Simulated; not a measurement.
# Second-order optical response of MoS2

Aim: the second-order susceptibility of MoS2, which has no centre of inversion.

Main program and level: unnamed code; DFT, PBE, plane-wave PAW, default files, scalar-relativistic, independent-particle optical response without local fields.

### 1. Starting point

The cell holds 3 atoms: 1 Mo and 2 S. Cell: a = 3.160 Å, b = 3.160 Å, c = 29.962 Å, α = 90.0°, β = 90.0°, γ = 60.0°. It derives from MoS2. One layer cut from layered MoS2. Vacuum lies along c. The height across the vacuum is the one that the program set for its solve, not the one typed.

### 2. Relaxation

The structure was built or cut out here, so it is relaxed before any spectrum is computed.

This step: DFT, PBE, plane-wave PAW, default files, scalar-relativistic, relaxation.

Input file input.yaml:

```yaml
crystal:
  lattice:
    - [3.16, 0.0, 0.0]
    - [1.58, 2.73664028, 0.0]
    - [0.0, 0.0, 19.08115]
  atoms:
    - { symbol: Mo, position: [0.66666667, 0.66666667, 0.50016115] }
    - { symbol: S, position: [0.0, 0.0, 0.41926194] }
    - { symbol: S, position: [0.0, 0.0, 0.58073806] }
  periodic: [true, true, false]
kpoints:
  mp_grid: { grid: [10, 10, 1] }
scf:
  occupations: { method: fermi_dirac, width: 0.05 }
hamiltonian:
  xc: pbe
  pseudopotentials: { kind: paw }
output:
  forces: true
  stress: true
relax:
  f_tol: 0.02
  max_steps: 50
  cell: {}
```

Started as:

```console
$ dft run input.yaml --threads 4 --pin off --max-ram 8192MiB --backend cpu --events-out ev --progress --plain --runs-dir out
```

Numbers of over 12 decimals in the logs are rounded to 6 here.

The program printed:

```text
[...]
cell:  # Å, volume = 263.1823 Å³
    - [3.184751, 1.8319246196097296e-18, 0]
    - [1.592375, 2.758075, 0]
    - [0, 0, 29.962300134276]
  atoms:
    - { symbol: Mo, position: [0.666667, 0.666667, 0.318453] }
    - { symbol: S, position: [-4.9343245492941374e-17, -4.9343245492941355e-17, 0.266298] }
    - { symbol: S, position: [-4.9343245492941374e-17, -4.9343245492941355e-17, 0.370610] }
[key lines of the parts left out:]
SCF converged after 8 iterations
Free energy (F): -6762.816055 eV
Fermi energy:    -5.065451 eV
P = ½ c Tr σ = -0.0059 N/m
```

It took 7.3 s on 4 threads of Intel Xeon Platinum 8559C (Emerald Rapids), shared host; peak memory 0.56 GiB; 25 s of CPU time.

With the open boundary the program solves in a cell lengthened to 30.0 Å along the normal; volumes below are of that cell.

Step by step:

| step | energy less that of the first step (eV) | largest force component (eV/Å) | volume (Å³) |
| --- | --- | --- | --- |
| 1 | 0.0000 | 0.6403 | 259.11 |
| 2 | -0.0215 | 0.1577 | 261.96 |
| 3 | -0.0231 | 0.0140 | 263.82 |
| 4 | -0.0232 | 0.0013 | 263.18 |
| 5* | -0.0233 | 0.0013 | 263.18 |

Relaxation steps marked * repeat the geometry before them on a plane-wave basis chosen anew for their cell, so energy and pressure can jump there.

The run keeps the 6 symmetry operations that it works with, so distortions that break them were not tested.

| cell as run | before | after | change |
| --- | --- | --- | --- |
| a (Å) | 3.160 | 3.185 | +0.8 % |
| b (Å) | 3.160 | 3.185 | +0.8 % |

The atoms that moved most (Å, along periodic axes as changes of fractional coordinates times the final cell, across vacuum about the mean position):

| atom | dx | dy | dz | length |
| --- | --- | --- | --- | --- |
| S3 | 0.000 | 0.000 | 0.023 | 0.023 |
| S2 | 0.000 | 0.000 | -0.021 | 0.021 |

The relaxed structure:

```xyz
3
Lattice="3.1848 0.0000 0.0000 1.5924 2.7581 0.0000 0.0000 0.0000 29.9623" Properties=species:S:1:pos:R:3
Mo    3.1848    1.8387    9.5416
S     0.0000    0.0000    7.9789
S     0.0000    0.0000   11.1043
```

The relaxation ends with a largest force component of 0.0013 eV/Å.

### 3. Ground state and bands

The self-consistent density comes first; it also tells whether there is a gap, which decides the occupations and the need for a Drude term.

This step: DFT, PBE, plane-wave PAW, default files, scalar-relativistic, ground state.

Input file input.yaml:

```yaml
crystal:
  lattice:
    - [3.1847507674, 0.0, 0.0]
    - [1.5923753837, 2.7580750693, 0.0]
    - [0.0, 0.0, 18.13]
  atoms:
    - { symbol: Mo, position: [0.6666666667, 0.6666666667, 0.4999990381] }
    - { symbol: S, position: [0.0, 0.0, 0.4138054324] }
    - { symbol: S, position: [0.0, 0.0, 0.5861945676] }
kpoints:
  mp_grid: { grid: [10, 10, 1] }
  band_path:
    path:
      - [0.0, 0.0, 0.0]
      - [0.0, -0.5, 0.0]
      - [0.33333333, -0.33333333, 0.0]
      - [0.0, 0.0, 0.0]
    npoints: 20
scf:
  occupations: { method: fermi_dirac, width: 0.05 }
  n_extra_bands: 7
hamiltonian:
  xc: pbe
  pseudopotentials: { kind: paw }
output:
  forces: true
  stress: true
  populations: true
  write_bands: true
  write_density: true
  write_potential: true
  elf: true
  volumetric_format: npy
```

The program printed:

```text
[...]
Crystal: 3 atoms, lattice volume = 159.250 Å³
Basis set: ecut = 420 eV, 3121 PW (Γ), exchange–correlation on 48×48×250 points (8 copies of the dense FFT grid, shifted against one another)
Bands: 20, of which v1, the nominal top of the filled ones, is band 13 counted from 1 (12 counted from 0)
[...]
k-points: 14 of 100 (time reversal used)
[...]
SCF 1 converged in 9 iterations: F = -6762.816059 eV  dr2 = 1.35e-10
[...]
SCF converged after 9 iterations
[...]
Free energy (F): -6762.816059 eV
[...]
Fermi energy:    0.377896 eV
[...]
```

Wall time 2.9 s (4 threads); peak memory 0.51 GiB; 9.2 s of CPU time.

Read-outs, printed or worked out from the files:

```
free energy                  : -6762.8161 eV
Fermi energy                 : 0.3779 eV
gap by band count            : 1.794 eV
electrons                    : 26
symmetry operations          : 12
gap on the path              : 1.656 eV
least direct gap on the path : 1.675 eV
```

There is a gap, 1.66 eV on the path.

### 4. Spectrum

With the density converged, the vertical transitions are summed over the zone.

This step: DFT, PBE, plane-wave PAW, default files, scalar-relativistic, independent-particle optical response without local fields.

input.yaml, the sections that differ from step 3:

```yaml
kpoints:
  mp_grid: { grid: [10, 10, 1] }
scf:
  occupations: { method: fixed }
output:
  optics:
    e_range: [0, 12]
    de: 0.05
    sigma: 0.1
    nscf_kmesh: { grid: [18, 18, 1] }
    bands: { spectra_wanted_up_to: 12 }
# crystal, hamiltonian: as in step 3
```

The program printed:

```text
Warning: the atoms were moved onto the symmetric positions of the space group found under crystal.symmetry.tolerance 1.0e-5 (fractional; no operation is sought that the atoms, as they stand in a round, miss by more than twice it, and no atom is moved by as much as it), and the run uses the moved positions. Before a round's move an operation carried an atom to 2.33e-5 Å from where it should land, the largest such dist [...]
[...]
Crystal: 3 atoms, lattice volume = 159.250 Å³
Basis set: ecut = 420 eV, 3121 PW (Γ)
Bands: 17, of which v1, the nominal top of the filled ones, is band 13 counted from 1 (12 counted from 0)
Symmetry: 12 space group operations
[...]
k-points: 14 of 100 (time reversal used)
[...]
SCF iter   1: F=—  HF=-6762.807986 eV  |F-HF|=—  |Δ(HF+E_count)|=         —  Δρ=3.15e-3  dr2=4.88e-3  ethr=1.77e-3  ⟨swp⟩=5.9  Hψ=1253  notcnv=0  defer=25
[...]
SCF iter   9: F=-6762.816222 eV  HF=-6762.816222 eV  |F-HF|=4.55e-12  |Δ(HF+E_count)|=   1.23e-9  Δρ=6.40e-8  dr2=3.70e-12  ethr=1.00e-12  ⟨swp⟩=6.0  Hψ=1346  notcnv=0
SCF 1 converged in 9 iterations: F = -6762.816222 eV  dr2 = 3.70e-12
[...]
NSCF: frozen V_eff on 37 k-points
[...]
output.optics: what the bands over the 38 summed would add to eps1, eps2 and the energy-loss function is held between a lower and an upper bound (8 Lanczos steps). eps1, eps2 and their loss function (loss_summed_bands) are given on every row as the summed bands alone make them. Along an axis, on a row where the two bounds hold the loss function to about 1 % of the greater of itself and 0.5 % of |1/eps|, its cell (loss_completed) is given, with the completed eps1 and eps2 that it is formed of (a cell that is left empty reads nan in the table and null in the record). The two bounds hold it so along every axis on all 241 rows up to 12.000 eV. [rest of the remark cut]
SCF converged after 9 iterations
Free energy (F): -6762.816222 eV
[...]
Internal energy: -6762.816222 eV  (E = F + TS)
E sigma→0 (E₀):  -6762.816222 eV
Fermi energy:    -0.497102 eV
[...]
--- Band table (eV; the first three rows and the last of 14) ---
  k-point 0: bands = [... 9 lower, -2.2624, -2.0017, -2.0017, -0.4971, 2.2563, 2.2563, 2.5039, 2.5039]
  k-point 1: bands = [... 9 lower, -2.8811, -2.2289, -1.6141, -0.5770, 2.0884, 2.1345, 2.3426, 2.5057]
  k-point 2: bands = [... 9 lower, -2.7209, -2.5434, -1.6434, -0.9447, 1.7034, 2.0052, 2.1586, 3.0227]
  k-point 13: bands = [... 9 lower, -3.9543, -3.4554, -2.5220, -0.6329, 1.2965, 2.5948, 2.8866, 4.2794]
```

Elapsed: 15 s, on 4 threads; peak memory 0.94 GiB; 48 s of CPU time.

Reading the cycles: dr2 is the Hartree energy of the density residual (eV), the measure of convergence; HF is the Harris–Foulkes estimate of the energy, which meets the free energy F at convergence.

This step gave:

```
static polarisability along x                         : 7.335 Å
onset (0.5 % absorbance, or the direct gap if higher) : 1.675 eV
strongest absorbance peak                             : 2.850 eV
peak absorbance                                       : 29.41 %
least direct gap on the mesh                          : 1.675 eV
bands summed                                          : 38
spectra valid up to                                   : 15.15 eV
program's estimate of the k-sum error in Im epsilon   : 0.08 %
electrons in the f-sum                                : 19.22
```

Table of absorbance of the free sheet, E ∥ x or y by photon energy; read off at these points:

| photon energy (eV) | absorbance of the free sheet, E ∥ x or y (%) |
| --- | --- |
| 1.250 | 0 |
| 1.500 | 0.0283 |
| 1.750 | 3.93 |
| 2.000 | 4.56 |
| 2.250 | 4.99 |
| 2.500 | 10.7 |
| 2.750 | 25.9 |
| 2.850 | 29.4 |
| 3.000 | 19.9 |
| 3.250 | 11.0 |
| 3.500 | 16.1 |
| 3.600 | 16.9 |
| 3.750 | 15.3 |
| 4.000 | 13.7 |
| 4.250 | 17.6 |
| 4.350 | 18.9 |
| 4.500 | 16.6 |
| 4.750 | 14.6 |
| 5.000 | 15.2 |
| 5.150 | 17.2 |
| 5.250 | 14.9 |
| 5.500 | 11.2 |
| 5.750 | 15.0 |
| 6.000 | 15.1 |
| 6.250 | 16.3 |
| 6.500 | 9.64 |
| 6.750 | 9.79 |
| 7.000 | 10.1 |
| 7.250 | 7.18 |
| 7.500 | 8.70 |
| 7.750 | 8.91 |
| 8.000 | 3.85 |
| 8.250 | 4.38 |
| 8.500 | 4.00 |
| 8.750 | 5.62 |
| 9.000 | 8.79 |
| 9.250 | 8.57 |
| 9.500 | 9.73 |
| 9.750 | 9.01 |
| 10.000 | 10.6 |
| 10.250 | 16.3 |
| 10.500 | 16.7 |
| 10.750 | 18.6 |
| 11.000 | 16.0 |
| 11.250 | 13.9 |
| 11.500 | 12.1 |
| 11.750 | 10.9 |
| 12.000 | 12.9 |

The most distinct maxima of the absorbance of the free sheet, E ∥ x or y lie at 2.85, 4.35, 6.25, 7.70 and 10.75 eV, the highest at 2.85 eV. 

### 5. Second-order susceptibility

Perturbation theory gives the static χ(2) as a third derivative of the energy, with local fields and without empty bands; it vanishes with a centre of inversion.

This step: DFT, PBE, plane-wave PAW, default files, scalar-relativistic, static second-order response by perturbation theory.

input.yaml, the sections that differ from step 4:

```yaml
crystal:
  lattice:
    - [3.1847507674, 0.0, 0.0]
    - [1.5923753837, 2.7580750693, 0.0]
    - [0.0, 0.0, 18.13]
  atoms:
    - { symbol: Mo, position: [0.6666666667, 0.6666666667, 0.4999990381] }
    - { symbol: S, position: [0.0, 0.0, 0.4138054324] }
    - { symbol: S, position: [0.0, 0.0, 0.5861945676] }
  periodic: [true, true, false]
dielectric:
  raman: true
# kpoints, scf, hamiltonian: as in step 4
# output: removed
```

The program printed:

```text
[...]
Crystal: 3 atoms, lattice volume = 263.960 Å³
Basis set: ecut = 420 eV, 5237 PW (Γ), exchange–correlation on 48×48×432 points (8 copies of the dense FFT grid, shifted against one another)
Bands: 17, of which v1, the nominal top of the filled ones, is band 13 counted from 1 (12 counted from 0)
[...]
k-points: 31 of 100 (irreducible under 2 space group operations, time reversal used)
[...]
SCF 1 converged in 9 iterations: F = -6762.816056 eV  dr2 = 5.47e-11
[...]
DFPT response loops at Γ: preconditioner auto → none (the input reference at scf.mixing.eps_inf says where Resta's filter doesn't serve); β = 0.50; Broyden in place of MSR1
[...]
Bands: 14, of which v1, the nominal top of the filled ones, is band 13 counted from 1 (12 counted from 0)
k-points: 171
[...]
SCF 1 converged in 6 iterations: F = -6762.809504 eV  dr2 = 3.57e-11
[...]
SCF converged after 9 iterations
Free energy (F): -6762.816056 eV
[...]
Fermi energy:    -5.940493 eV
[...]
ε∞ (high-frequency dielectric tensor):
[...]
α∞ (the layer's polarisability for a field applied outside it; Å, Gaussian; ε∞ is over the cell's 30.051 Å):
[...]
solved inside a basis spanned on kpoints, on 18×18×2 k-points transformed towards the longest dipole: ε∞ is read to err by 1.2e-2, Z* by 1.5e-2 e (field_mesh: kpoints solves on kpoints); Z* is corrected for what the basis lacks
[...]
```

Run time: 6.8 min. Hardware: 4 threads; peak memory 2.6 GiB; 19 min of CPU time.

Numbers from this step:

| Quantity | Value |
| --- | --- |
| largest chi(2) component at low energy | 10.79 nm pm/V |

Static second-order susceptibility; symmetry ties some of these components together, cell value times cell height. Chi2, by row:

| component | χ(2) (nm·pm/V) |
| --- | --- |
| xxy | 10.79 |
| yyy | -10.79 |

### 6. What came out

| Quantity | Value |
| --- | --- |
| gap on the path | 1.66 eV |
| least direct gap on the path | 1.68 eV |
| static polarisability along x | 7.34 Å |
| onset (0.5 % absorbance, or the direct gap if higher) | 1.68 eV |
| strongest absorbance peak | 2.85 eV |
| peak absorbance | 29.4 % |
| largest chi(2) component at low energy (second-order susceptibility) | 10.8 nm pm/V |

The largest component at low energy is 10.8 nm pm/V. In the base spectrum excitons and phonon-assisted transitions are missing, and so are local fields; PBE gaps are as a rule too small, which pulls the onset down and the polarisability up. In the base run ε includes the program's bounded estimate of what the bands above those summed add. In the base run the cell is 18.1 Å high, and the in-plane polarisability is (ε − 1) times that height over 4π; a run in another cell uses its own height.

[Logs are printed without paths, hosts, clocks, repeated set-up lines and the standing remarks that a program may print on its own settings, such as how far it seeks lower states.]

[Hosts, paths, dates, database ids (printed as entryN), source tags and the programs' standing remarks are cut or masked in the printed files.]
